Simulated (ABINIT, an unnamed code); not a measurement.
**Rhodium (Fm-3m): electron-phonon coupling**

Aim: phonons of metallic Rhodium (Fm-3m) and how strongly they couple to the electrons.

Calculated with ABINIT 10.8.3; DFT PBE, scalar-relativistic, plane waves, PseudoDojo norm-conserving pseudopotentials.

Most raw output is cut from this account.

The database entry behind the starting cell differs from later determinations by our own check (an axis about 0.2 % short against later determinations), so it need not match the best structure at ambient conditions.

**1. The structure**

It takes space group Fm-3m (No. 225, cubic). The conventional cell has a = 3.796 Å, b = 3.796 Å, c = 3.796 Å, α = 90.00°, β = 90.00°, γ = 90.00°. Nearest to Rh lie 12 Rh at 2.68 Å.

**2. A first look**

A first run with smearing and empty bands tells whether the crystal has a gap, which decides between fixed occupations and smearing later on.

File probe.abi:

```
# ground state
tolvrs 1.0d-08
prtden 1
prtwf 1

# basis, mesh and filling
ecut 40.0
ngkpt 8 8 8
nshiftk 1
shiftk 0.0 0.0 0.0
istwfk *1
occopt 7
tsmear 0.005
nband 15
nstep 100
diemac 9.0
prtebands 0
prtgsr 0

# cell and atoms
acell 3*1.0 Angstrom
rprim 
    0.0 1.89785 1.89785
    1.89785 0.0 1.89785
    1.89785 1.89785 0.0
ntypat 1
znucl 45
natom 1
typat 1
xred 
    0.0 0.0 0.0
pp_dirpath "./pseudo"
pseudos "Rh.upf"
```

Started as:

```bash
OMP_NUM_THREADS=1 mpirun -n 16 abinit probe.abi > probe.log
```

It took 2.1 s on 16 MPI ranks of Arm Neoverse V2, shared host; 32 s of CPU time.

This step gave:

```yaml
volume_per_atom: 13.67 Å³
pressure: 7.584 GPa
gap_on_the_k_mesh: 0 eV
```

No gap opens on this mesh, so smearing is kept; the printed pressure holds the stress of the finite basis too.

**3. Relaxation**

The harmonic expansion needs vanishing forces, and a free crystal bears no stress, so cell and atoms are brought to rest. Stress is more sensitive to the basis than forces are: the last 3 Ha under the cutoff are smoothed with ecutsm, and the cutoff is raised above that of the later runs.

File relax.abi:

```
# relaxation
ionmov 2
optcell 2
dilatmx 1.08
ntime 40
tolmxf 1.0d-05
tolvrs 1.0d-14
prtwf 0
prtden 0
chksymtnons 0

# basis, mesh and filling
ecut 49.0
ecutsm 3.0
ngkpt 12 12 12
nshiftk 1
shiftk 0.0 0.0 0.0
istwfk *1
occopt 7
tsmear 0.01
nband 15
nstep 100
diemac 1000000.0
prtebands 0
prtgsr 0

# cell and atoms
acell 3*1.0 Angstrom
rprim 
    0.0 1.89785 1.89785
    1.89785 0.0 1.89785
    1.89785 1.89785 0.0
ntypat 1
znucl 45
natom 1
typat 1
xred 
    0.0 0.0 0.0
pp_dirpath "./pseudo"
pseudos "Rh.upf"
```

Started as:

```bash
OMP_NUM_THREADS=1 mpirun -n 16 abinit relax.abi > relax.log
```

Wall time 14 s (16 MPI ranks); 3.6 min of CPU time.

The steps of the relaxation:

| step | energy less that of the first step (eV) | largest force (eV/Å) | volume (Å³) |
| --- | --- | --- | --- |
| 1 | 0.0000 | 0.0000 | 13.67 |
| 2 | -0.0099 | 0.0000 | 14.01 |
| 3 | -0.0101 | 0.0000 | 14.08 |
| 4 | -0.0101 | 0.0000 | 14.08 |

| conventional cell, symmetrised | before | after | change |
| --- | --- | --- | --- |
| a (Å) | 3.796 | 3.833 | +1.0 % |
| b (Å) | 3.796 | 3.833 | +1.0 % |
| c (Å) | 3.796 | 3.833 | +1.0 % |
| volume (Å³/atom) | 13.67 | 14.08 | +3.0 % |

The relaxed structure:

```
Rh
1.0
     0.00000    1.91667    1.91667
     1.91667    0.00000    1.91667
     1.91667    1.91667    0.00000
Rh
1
Direct
  0.00000 0.00000 0.00000
```

Read from the output:

```yaml
volume_per_atom: 14.08 Å³
pressure: 5.34e-4 GPa
```

The volume changes by +3.0 % in this run and stands +3.0 % from the first cell.

**4. Ground state**

The response is built on these wavefunctions, so the potential is converged far more tightly than an energy would need. Smearing stays on, as the first look found no gap above 0.3 eV.

File gs.abi:

```
# ground state
tolvrs 1.0d-16
prtden 1
prtwf 1

# basis, mesh and filling
ecut 40.0
ngkpt 12 12 12
nshiftk 1
shiftk 0.0 0.0 0.0
istwfk *1
occopt 7
tsmear 0.01
nband 15
nstep 100
diemac 1000000.0
prtebands 0
prtgsr 0

# cell and atoms
acell 3*1.0 Angstrom
rprim 
    0.0 1.916672051 1.916672051
    1.916672051 0.0 1.916672051
    1.916672051 1.916672051 0.0
ntypat 1
znucl 45
natom 1
typat 1
xred 
    0.0 0.0 0.0
pp_dirpath "./pseudo"
pseudos "Rh.upf"
```

Started as:

```bash
OMP_NUM_THREADS=1 mpirun -n 16 abinit gs.abi > gs.log
```

It took 3.8 s on 16 MPI ranks; 59 s of CPU time.

Numbers from this step:

- pressure: -1.155 GPa

The cell stands at -1.2 GPa: the relaxation ran with a smoothed and higher cutoff, and the difference is a stress of the finite basis.

**5. Linear response at Γ**

At q = 0 one unit cell holds all displacements. The response is solved for single atoms along the cell's directions, and symmetry skips those that follow from others. The crystal is treated as a metal, which screens a static field, so no field response is asked.

File dfpt_gamma.abi:

```

# common to the responses
getwfk_filepath "gso_WFK"
kptopt 2
nqpt 1
qpt 0.0 0.0 0.0
asr 0
chneut 0

# displacements
rfphon 1
rfatpol 1 1
rfdir 1 1 1
tolvrs 1.0d-10
prtwf 0
prtpot 1

# basis, mesh and filling
ecut 40.0
ngkpt 12 12 12
nshiftk 1
shiftk 0.0 0.0 0.0
istwfk *1
occopt 7
tsmear 0.01
nband 15
nstep 100
diemac 1000000.0
prtebands 0
prtgsr 0

# cell and atoms
acell 3*1.0 Angstrom
rprim 
    0.0 1.916672051 1.916672051
    1.916672051 0.0 1.916672051
    1.916672051 1.916672051 0.0
ntypat 1
znucl 45
natom 1
typat 1
xred 
    0.0 0.0 0.0
pp_dirpath "./pseudo"
pseudos "Rh.upf"
```

Started as:

```bash
OMP_NUM_THREADS=1 mpirun -n 16 abinit dfpt_gamma.abi > dfpt_gamma.log
```

Wall time 9.2 s (16 MPI ranks).

With one atom there are acoustic modes alone, which should vanish; they come out at 5.73 cm⁻¹ in size, the error that the sum rule removes later.

**6. Linear response on the mesh**

Linear response treats each wavevector of the 6×6×6 mesh in the unit cell; the first-order potentials are kept for the electron-phonon matrix elements.

File dfpt_q.abi:

```
ndtset 15

# wavevectors
qpt1 0.1666666667 0.0 0.0
qpt2 0.3333333333 0.0 0.0
qpt3 0.5 0.0 0.0
qpt4 0.1666666667 0.1666666667 0.0
qpt5 0.3333333333 0.1666666667 0.0
qpt6 0.5 0.1666666667 0.0
qpt7 -0.3333333333 0.1666666667 0.0
qpt8 -0.1666666667 0.1666666667 0.0
qpt9 0.3333333333 0.3333333333 0.0
qpt10 0.5 0.3333333333 0.0
qpt11 -0.3333333333 0.3333333333 0.0
qpt12 0.5 0.5 0.0
qpt13 0.5 0.3333333333 0.1666666667
qpt14 -0.3333333333 0.3333333333 0.1666666667
qpt15 -0.3333333333 0.5 0.1666666667

# displacements
getwfk_filepath "gso_WFK"
getwfq_filepath "gso_WFK"
kptopt 3
nqpt 1
rfphon 1
rfatpol 1 1
rfdir 1 1 1
tolvrs 1.0d-10
prtwf 0
prtpot 1

# basis, mesh and filling
ecut 40.0
ngkpt 12 12 12
nshiftk 1
shiftk 0.0 0.0 0.0
istwfk *1
occopt 7
tsmear 0.01
nband 15
nstep 100
diemac 1000000.0
prtebands 0
prtgsr 0

# cell and atoms
acell 3*1.0 Angstrom
rprim 
    0.0 1.916672051 1.916672051
    1.916672051 0.0 1.916672051
    1.916672051 1.916672051 0.0
ntypat 1
znucl 45
natom 1
typat 1
xred 
    0.0 0.0 0.0
pp_dirpath "./pseudo"
pseudos "Rh.upf"
```

Started as:

```bash
OMP_NUM_THREADS=1 mpirun -n 16 abinit dfpt_q.abi > dfpt_q.log
```

Run time: 31 min. Hardware: 16 MPI ranks; 8.1 h of CPU time.

Read from the output:

* lowest mode on the q mesh (acoustic ones at the zone centre apart): 74.83 cm⁻¹

Frequencies (cm⁻¹) before the sum rule at the irreducible wavevectors but Γ, which is solved apart; negative means imaginary. Frequencies by wavevector:

| q (fractions) | star | mode 1 | mode 2 | mode 3 |
| --- | --- | --- | --- | --- |
| 0.1667 0 0 | 8 | 74.83 | 74.83 | 145.3 |
| 0.3333 0 0 | 8 | 113.7 | 113.7 | 218.1 |
| 0.5 0 0 | 4 | 133.7 | 133.7 | 233 |
| 0.1667 0.1667 0 | 6 | 98.91 | 98.91 | 153.5 |
| 0.3333 0.1667 0 | 24 | 131.9 | 148.7 | 204.1 |
| 0.5 0.1667 0 | 24 | 148.9 | 155.9 | 222.5 |
| -0.3333 0.1667 0 | 24 | 131.6 | 159.2 | 217.9 |
| -0.1667 0.1667 0 | 12 | 114 | 138.7 | 188.4 |
| 0.3333 0.3333 0 | 6 | 154.5 | 154.5 | 217.8 |
| 0.5 0.3333 0 | 24 | 162.5 | 180.4 | 215.2 |
| -0.3333 0.3333 0 | 12 | 143.4 | 183.9 | 186.8 |
| 0.5 0.5 0 | 3 | 178.2 | 178.2 | 224.1 |
| 0.5 0.3333 0.1667 | 24 | 165.7 | 169.9 | 211.6 |
| -0.3333 0.3333 0.1667 | 24 | 168.8 | 174.2 | 201.9 |
| -0.3333 0.5 0.1667 | 12 | 173.4 | 189.2 | 203.5 |

**7. Interpolated phonon bands**

anaddb transforms the dynamical matrices to force constants and back along the path; points of the mesh come back as solved, but for the sum rule and, in polar crystals, the LO-TO term at Γ; the rest is interpolation.

File anaddb.abi:

```
ddb_filepath "all_DDB"
output_file "anaddb.abo"
outdata_prefix "anaddb"
ifcflag 1
ngqpt 6 6 6
nqshft 1
q1shft 0.0 0.0 0.0
asr 1
chneut 0
dipdip 0
dipquad 0
quadquad 0
enunit 0
eivec 0
nph1l 62
qph1l 
    0.0 0.0 0.0 1.0
    0.05 0.0 0.05 1.0
    0.1 0.0 0.1 1.0
    0.15 0.0 0.15 1.0
    0.2 0.0 0.2 1.0
    0.25 0.0 0.25 1.0
    0.3 0.0 0.3 1.0
    0.35 0.0 0.35 1.0
    0.4 0.0 0.4 1.0
    0.45 0.0 0.45 1.0
    0.5 0.0 0.5 1.0
    0.5125 0.025 0.5125 1.0
    0.525 0.05 0.525 1.0
    0.5375 0.075 0.5375 1.0
    0.55 0.1 0.55 1.0
    0.5625 0.125 0.5625 1.0
    0.575 0.15 0.575 1.0
    0.5875 0.175 0.5875 1.0
    0.6 0.2 0.6 1.0
    0.6125 0.225 0.6125 1.0
    0.625 0.25 0.625 1.0
    0.375 0.375 0.75 1.0
    0.3375 0.3375 0.675 1.0
    0.3 0.3 0.6 1.0
    0.2625 0.2625 0.525 1.0
    0.225 0.225 0.45 1.0
    0.1875 0.1875 0.375 1.0
    0.15 0.15 0.3 1.0
    0.1125 0.1125 0.225 1.0
    0.075 0.075 0.15 1.0
    0.0375 0.0375 0.075 1.0
    0.0 0.0 0.0 1.0
    0.05 0.05 0.05 1.0
    0.1 0.1 0.1 1.0
    0.15 0.15 0.15 1.0
    0.2 0.2 0.2 1.0
    0.25 0.25 0.25 1.0
    0.3 0.3 0.3 1.0
    0.35 0.35 0.35 1.0
    0.4 0.4 0.4 1.0
    0.45 0.45 0.45 1.0
    0.5 0.5 0.5 1.0
    0.5 0.475 0.525 1.0
    0.5 0.45 0.55 1.0
    0.5 0.425 0.575 1.0
    0.5 0.4 0.6 1.0
    0.5 0.375 0.625 1.0
    0.5 0.35 0.65 1.0
    0.5 0.325 0.675 1.0
    0.5 0.3 0.7 1.0
    0.5 0.275 0.725 1.0
    0.5 0.25 0.75 1.0
    0.5 0.225 0.725 1.0
    0.5 0.2 0.7 1.0
    0.5 0.175 0.675 1.0
    0.5 0.15 0.65 1.0
    0.5 0.125 0.625 1.0
    0.5 0.1 0.6 1.0
    0.5 0.075 0.575 1.0
    0.5 0.05 0.55 1.0
    0.5 0.025 0.525 1.0
    0.5 0.0 0.5 1.0
```

File mrgddb.in:

```
all_DDB
merged
16
dfpt_gammao_DDB
dfpt_qo_DS1_DDB
dfpt_qo_DS2_DDB
dfpt_qo_DS3_DDB
dfpt_qo_DS4_DDB
dfpt_qo_DS5_DDB
dfpt_qo_DS6_DDB
dfpt_qo_DS7_DDB
dfpt_qo_DS8_DDB
dfpt_qo_DS9_DDB
dfpt_qo_DS10_DDB
dfpt_qo_DS11_DDB
dfpt_qo_DS12_DDB
dfpt_qo_DS13_DDB
dfpt_qo_DS14_DDB
dfpt_qo_DS15_DDB
```

Started as:

```bash
mrgddb < mrgddb.in > mrgddb.log
OMP_NUM_THREADS=1 anaddb anaddb.abi > anaddb.log
```

Wall time 0.53 s (1 thread).

Read from the output:

| Item | Value |
| --- | --- |
| lowest frequency on the path | 0 cm⁻¹ |

Anaddb. The phonon branches at the labelled points (cm⁻¹):

| point | branch 1 | branch 2 | branch 3 |
| --- | --- | --- | --- |
| Γ | 0 | 0 | 0 |
| halfway | 131 | 131 | 197 |
| X | 178 | 178 | 224 |
| halfway | 169 | 184 | 215 |
| U | 152 | 184 | 196 |
| jump to K | 152 | 184 | 196 |
| halfway | 121 | 148 | 200 |
| Γ | 0 | 0 | 0 |
| halfway | 97 | 97 | 192 |
| L | 134 | 134 | 233 |
| halfway | 159 | 162 | 212 |
| W | 174 | 196 | 196 |
| halfway | 174 | 185 | 209 |
| X | 178 | 178 | 224 |

All branches are real along the path.

**8. Density of states**

Sums over the zone need many more wavevectors than were solved, so the interpolation is sampled on a dense mesh.

File anaddb.abi:

```
ddb_filepath "all_DDB"
output_file "anaddb.abo"
outdata_prefix "anaddb"
ifcflag 1
ngqpt 6 6 6
nqshft 1
q1shft 0.0 0.0 0.0
asr 1
chneut 0
dipdip 0
dipquad 0
quadquad 0
prtdos 2
ng2qpt 20 20 20
dosdeltae 4.5563e-06
ntemper 11
temperinc 100.0
tempermin 0.0
```

Started as:

```bash
OMP_NUM_THREADS=1 anaddb anaddb.abi > anaddb.log
```

Elapsed: 0.68 s, on 1 thread.

Read from the output:

```yaml
share_of_modes_beyond_3i_cm_minus1_on_the_dense_interpolated_mesh: 0
zero_point_energy_per_atom: 31.38 meV
heat_capacity_at_300_k: 23.58 J/(mol atoms K)
vibrational_entropy_at_300_k: 31.56 J/(mol atoms K)
```

Tetrahedra. Table of phonon density of states by wavenumber; read off at these points:

| wavenumber (cm⁻¹) | phonon density of states (1/cm⁻¹/cell) |
| --- | --- |
| 0.0 | 0 |
| 10.0 | 1.0e-5 |
| 20.0 | 4.0e-5 |
| 30.0 | 2.0e-4 |
| 40.0 | 3.3e-4 |
| 50.0 | 7.3e-4 |
| 60.0 | 9.4e-4 |
| 70.0 | 0.00147 |
| 80.0 | 0.00207 |
| 90.0 | 0.003 |
| 100.0 | 0.00447 |
| 110.0 | 0.00665 |
| 120.0 | 0.01 |
| 130.0 | 0.0158 |
| 140.0 | 0.0246 |
| 150.0 | 0.0305 |
| 160.0 | 0.0367 |
| 170.0 | 0.0426 |
| 173.0 | 0.0503 |
| 180.0 | 0.0249 |
| 190.0 | 0.00776 |
| 200.0 | 0.0214 |
| 210.0 | 0.0326 |
| 213.0 | 0.0441 |
| 220.0 | 0.0254 |
| 230.0 | 0.00427 |
| 240.0 | 0 |

Harmonic thermodynamic functions per atom, summed over the density of states scaled to three modes an atom; melting is ignored. Thermodynamic functions:

| T (K) | F_vib (meV/atom) | S (J/mol-atom/K) | C_V (J/mol-atom/K) |
| --- | --- | --- | --- |
| 0 | 31.38 | 0 | 0 |
| 50 | 31.19 | 1.685 | 5.324 |
| 100 | 28.54 | 8.917 | 15.6 |
| 200 | 11.96 | 22.28 | 22.01 |
| 300 | -16.22 | 31.56 | 23.58 |
| 400 | -52.65 | 38.44 | 24.16 |
| 500 | -95.39 | 43.86 | 24.44 |
| 600 | -143.2 | 48.33 | 24.59 |
| 700 | -195.3 | 52.13 | 24.68 |
| 800 | -251.1 | 55.43 | 24.75 |
| 900 | -310.1 | 58.35 | 24.79 |
| 1000 | -372 | 60.96 | 24.82 |

At 300 K the heat capacity has reached 95 % of the Dulong-Petit value.

**9. Levels on a dense mesh**

The coupling is a sum over pairs of states at the Fermi level and needs a much denser mesh than the density does.

File nscf.abi:

```
# bands on a dense mesh
iscf -2
getden_filepath "gso_DEN"
tolwfr 1.0d-16
nbdbuf 2
prtwf 1

# basis, mesh and filling
ecut 40.0
ngkpt 24 24 24
nshiftk 1
shiftk 0.0 0.0 0.0
istwfk *1
occopt 7
tsmear 0.01
nband 15
nstep 100
diemac 1000000.0
prtebands 0
prtgsr 0

# cell and atoms
acell 3*1.0 Angstrom
rprim 
    0.0 1.916672051 1.916672051
    1.916672051 0.0 1.916672051
    1.916672051 1.916672051 0.0
ntypat 1
znucl 45
natom 1
typat 1
xred 
    0.0 0.0 0.0
pp_dirpath "./pseudo"
pseudos "Rh.upf"
```

Started as:

```bash
OMP_NUM_THREADS=1 mpirun -n 16 abinit nscf.abi > nscf.log
```

Wall time 9.8 s (16 MPI ranks); 2.6 min of CPU time.

**10. Coupling on the Fermi surface**

The double-delta sum over the Fermi surface is done by tetrahedra, which need no width.

File eph.abi:

```
# electron-phonon driver
optdriver 7
eph_task 1
getwfk_filepath "nscfo_WFK"
getddb_filepath "all_DDB"
getdvdb_filepath "all_DVDB"
ddb_ngqpt 6 6 6
eph_intmeth 2
eph_fsewin 0.15
symdynmat 0
dipdip 0
dipquad 0
quadquad 0
ph_ngqpt 18 18 18
ph_nqshift 1
ph_qshift 0.0 0.0 0.0
ph_intmeth 1
ph_smear 3.0 meV
ph_ndivsm 8
ph_nqpath 3
ph_qpath 
    0.0 0.0 0.0
    0.5 0.0 0.5
    0.625 0.25 0.625
prtphdos 0

# basis, mesh and filling
ecut 40.0
ngkpt 24 24 24
nshiftk 1
shiftk 0.0 0.0 0.0
istwfk *1
occopt 7
tsmear 0.01
nband 15
nstep 100
diemac 1000000.0
prtebands 0
prtgsr 0

# cell and atoms
acell 3*1.0 Angstrom
rprim 
    0.0 1.916672051 1.916672051
    1.916672051 0.0 1.916672051
    1.916672051 1.916672051 0.0
ntypat 1
znucl 45
natom 1
typat 1
xred 
    0.0 0.0 0.0
pp_dirpath "./pseudo"
pseudos "Rh.upf"
```

Started as:

```bash
mrgdv merge all_DVDB dfpt_gammao_POT1 dfpt_qo_DS10_POT1 dfpt_qo_DS10_POT2 dfpt_qo_DS10_POT3 dfpt_qo_DS11_POT1 dfpt_qo_DS11_POT3 dfpt_qo_DS12_POT1 dfpt_qo_DS13_POT1 dfpt_qo_DS13_POT2 dfpt_qo_DS14_POT1 dfpt_qo_DS14_POT2 dfpt_qo_DS14_POT3 dfpt_qo_DS15_POT1 dfpt_qo_DS15_POT2 dfpt_qo_DS1_POT1 dfpt_qo_DS1_POT2 dfpt_qo_DS2_POT1 dfpt_qo_DS2_POT2 dfpt_qo_DS3_POT1 dfpt_qo_DS3_POT2 dfpt_qo_DS4_POT1 dfpt_qo_DS5_POT1 dfpt_qo_DS5_POT2 dfpt_qo_DS5_POT3 dfpt_qo_DS6_POT1 dfpt_qo_DS6_POT2 dfpt_qo_DS6_POT3 dfpt_qo_DS7_POT1 dfpt_qo_DS7_POT2 dfpt_qo_DS7_POT3 dfpt_qo_DS8_POT1 dfpt_qo_DS8_POT3 dfpt_qo_DS9_POT1
OMP_NUM_THREADS=1 mpirun -n 16 abinit eph.abi > eph.log
```

Run time: 63 s. Hardware: 16 MPI ranks.

Read from the output:

* electron-phonon coupling constant: 0.3963
* density of states at the Fermi level: 1.348 states/eV/cell
* logarithmic mean frequency weighted by the coupling: 241.6 K

Couplings of single modes at the solved wavevectors; frequencies and widths converted from Hartree. Mode couplings, the first 40 of 45 rows:

| q (fractions) | mode | frequency (cm⁻¹) | lambda | linewidth (GHz) |
| --- | --- | --- | --- | --- |
| 0.1667 0 0 | 1 | 74.6 | 0.057 | 5 |
| 0.1667 0 0 | 2 | 74.6 | 0.0573 | 5.02 |
| 0.1667 0 0 | 3 | 145.2 | 0.035 | 11.62 |
| 0.3333 0 0 | 1 | 113.5 | 0.1961 | 39.76 |
| 0.3333 0 0 | 2 | 113.5 | 0.1992 | 40.41 |
| 0.3333 0 0 | 3 | 218 | 0.1198 | 89.6 |
| 0.5 0 0 | 1 | 133.6 | 0.1472 | 41.33 |
| 0.5 0 0 | 2 | 133.6 | 0.1472 | 41.34 |
| 0.5 0 0 | 3 | 232.9 | 0.0644 | 55 |
| 0.1667 0.1667 0 | 1 | 98.7 | 0.056 | 8.6 |
| 0.1667 0.1667 0 | 2 | 98.7 | 0.056 | 8.6 |
| 0.1667 0.1667 0 | 3 | 153.4 | 0.0185 | 6.86 |
| 0.3333 0.1667 0 | 1 | 131.8 | 0.0964 | 26.36 |
| 0.3333 0.1667 0 | 2 | 148.6 | 0.0377 | 13.08 |
| 0.3333 0.1667 0 | 3 | 204 | 0.0737 | 48.23 |
| 0.5 0.1667 0 | 1 | 148.7 | 0.1154 | 40.17 |
| 0.5 0.1667 0 | 2 | 155.8 | 0.2405 | 91.91 |
| 0.5 0.1667 0 | 3 | 222.4 | 0.1086 | 84.57 |
| -0.3333 0.1667 0 | 1 | 131.5 | 0.153 | 41.62 |
| -0.3333 0.1667 0 | 2 | 159.1 | 0.1416 | 56.39 |
| -0.3333 0.1667 0 | 3 | 217.8 | 0.1074 | 80.12 |
| -0.1667 0.1667 0 | 1 | 113.9 | 0.0318 | 6.49 |
| -0.1667 0.1667 0 | 2 | 138.5 | 0.0426 | 12.88 |
| -0.1667 0.1667 0 | 3 | 188.3 | 0.0652 | 36.36 |
| 0.3333 0.3333 0 | 1 | 154.4 | 0.1263 | 47.38 |
| 0.3333 0.3333 0 | 2 | 154.4 | 0.1227 | 46.03 |
| 0.3333 0.3333 0 | 3 | 217.7 | 0.1003 | 74.85 |
| 0.5 0.3333 0 | 1 | 162.4 | 0.1648 | 68.4 |
| 0.5 0.3333 0 | 2 | 180.3 | 0.1597 | 81.69 |
| 0.5 0.3333 0 | 3 | 215.1 | 0.1111 | 80.93 |
| -0.3333 0.3333 0 | 1 | 143.3 | 0.3265 | 105.5 |
| -0.3333 0.3333 0 | 2 | 183.8 | 0.2593 | 137.9 |
| -0.3333 0.3333 0 | 3 | 186.7 | 0.2374 | 130.2 |
| 0.5 0.5 0 | 1 | 178.1 | 0.1004 | 50.14 |
| 0.5 0.5 0 | 2 | 178.1 | 0.1004 | 50.14 |
| 0.5 0.5 0 | 3 | 224 | 0.464 | 366.5 |
| 0.5 0.3333 0.1667 | 1 | 165.6 | 0.0583 | 25.19 |
| 0.5 0.3333 0.1667 | 2 | 169.8 | 0.1199 | 54.39 |
| 0.5 0.3333 0.1667 | 3 | 211.5 | 0.0903 | 63.58 |
| -0.3333 0.3333 0.1667 | 1 | 168.7 | 0.168 | 75.28 |

ω_log is not in the output file: it is worked out here from the mode couplings with the weights of the stars. The run also writes an interpolated α²F; it is smeared by 3 meV, which distorts soft spectra, and is not used here.

λ sums to 0.40 on the q mesh, where the acoustic modes at Γ count as zero; the strongest single coupling, 0.46, is that of mode 3 at q = (0.5 0.5 0) (the Gaussian sums give totals of 0.39 and 0.43), a spike that the Gaussian sums don't show.

**11. Electron-phonon sums**

The same sum with Gaussians of 0.14 eV shows how far λ hangs on the way of summing.

eph.abi, as its differences from that of step 10:

```diff
@@ -7,3 +7,4 @@
 ddb_ngqpt 6 6 6
-eph_intmeth 2
+eph_intmeth 1
+eph_fsmear 0.005
 eph_fsewin 0.15
```

Started as:

```bash
OMP_NUM_THREADS=1 mpirun -n 16 abinit eph.abi > eph.log
```

Elapsed: 1.9 min, on 16 MPI ranks.

Read from the output:

```yaml
electron_phonon_coupling_constant: 0.3934
logarithmic_mean_frequency_weighted_by_the_coupling: 240.6 K
```

Couplings of single modes at the solved wavevectors; frequencies and widths converted from Hartree. Mode couplings, the first 40 of 45 rows:

| q (fractions) | mode | frequency (cm⁻¹) | lambda | linewidth (GHz) |
| --- | --- | --- | --- | --- |
| 0.1667 0 0 | 1 | 74.6 | 0.0629 | 5.51 |
| 0.1667 0 0 | 2 | 74.6 | 0.0629 | 5.51 |
| 0.1667 0 0 | 3 | 145.2 | 0.0456 | 15.12 |
| 0.3333 0 0 | 1 | 113.5 | 0.1903 | 38.59 |
| 0.3333 0 0 | 2 | 113.5 | 0.1903 | 38.59 |
| 0.3333 0 0 | 3 | 218 | 0.1022 | 76.42 |
| 0.5 0 0 | 1 | 133.6 | 0.1388 | 38.98 |
| 0.5 0 0 | 2 | 133.6 | 0.1388 | 38.98 |
| 0.5 0 0 | 3 | 232.9 | 0.0689 | 58.78 |
| 0.1667 0.1667 0 | 1 | 98.7 | 0.0585 | 8.98 |
| 0.1667 0.1667 0 | 2 | 98.7 | 0.0585 | 8.98 |
| 0.1667 0.1667 0 | 3 | 153.4 | 0.0192 | 7.11 |
| 0.3333 0.1667 0 | 1 | 131.8 | 0.0984 | 26.89 |
| 0.3333 0.1667 0 | 2 | 148.6 | 0.0439 | 15.25 |
| 0.3333 0.1667 0 | 3 | 204 | 0.0753 | 49.33 |
| 0.5 0.1667 0 | 1 | 148.7 | 0.1123 | 39.09 |
| 0.5 0.1667 0 | 2 | 155.8 | 0.1894 | 72.37 |
| 0.5 0.1667 0 | 3 | 222.4 | 0.1045 | 81.33 |
| -0.3333 0.1667 0 | 1 | 131.5 | 0.1845 | 50.19 |
| -0.3333 0.1667 0 | 2 | 159.1 | 0.136 | 54.14 |
| -0.3333 0.1667 0 | 3 | 217.8 | 0.1078 | 80.47 |
| -0.1667 0.1667 0 | 1 | 113.9 | 0.0388 | 7.92 |
| -0.1667 0.1667 0 | 2 | 138.5 | 0.0527 | 15.91 |
| -0.1667 0.1667 0 | 3 | 188.3 | 0.065 | 36.25 |
| 0.3333 0.3333 0 | 1 | 154.4 | 0.1172 | 43.94 |
| 0.3333 0.3333 0 | 2 | 154.4 | 0.1172 | 43.94 |
| 0.3333 0.3333 0 | 3 | 217.7 | 0.0917 | 68.38 |
| 0.5 0.3333 0 | 1 | 162.4 | 0.1754 | 72.77 |
| 0.5 0.3333 0 | 2 | 180.3 | 0.1634 | 83.58 |
| 0.5 0.3333 0 | 3 | 215.1 | 0.1221 | 88.95 |
| -0.3333 0.3333 0 | 1 | 143.3 | 0.2853 | 92.16 |
| -0.3333 0.3333 0 | 2 | 183.8 | 0.2362 | 125.6 |
| -0.3333 0.3333 0 | 3 | 186.7 | 0.295 | 161.8 |
| 0.5 0.5 0 | 1 | 178.1 | 0.1931 | 96.43 |
| 0.5 0.5 0 | 2 | 178.1 | 0.1931 | 96.43 |
| 0.5 0.5 0 | 3 | 224 | 0.1821 | 143.9 |
| 0.5 0.3333 0.1667 | 1 | 165.6 | 0.0798 | 34.47 |
| 0.5 0.3333 0.1667 | 2 | 169.8 | 0.1167 | 52.91 |
| 0.5 0.3333 0.1667 | 3 | 211.5 | 0.0887 | 62.48 |
| -0.3333 0.3333 0.1667 | 1 | 168.7 | 0.16 | 71.67 |

ω_log is not in the output file: it is worked out here from the mode couplings with the weights of the stars. The run also writes an interpolated α²F; it is smeared by 3 meV, which distorts soft spectra, and is not used here.

λ sums to 0.39 on the q mesh, where the acoustic modes at Γ count as zero, against 0.40 by tetrahedra; the strongest single coupling, 0.29, is that of mode 3 at q = (-0.3333 0.3333 0).

(Part 1 of 2 ends here.)

[Host names and launcher messages were left out of these logs when they were recorded.]

[Logs are printed without paths, hosts, clocks, repeated set-up lines and the standing remarks that a program may print on its own settings, such as how far it seeks lower states.]

[Hosts, paths, dates, database ids (printed as entryN), source tags and the programs' standing remarks are cut or masked in the printed files.]
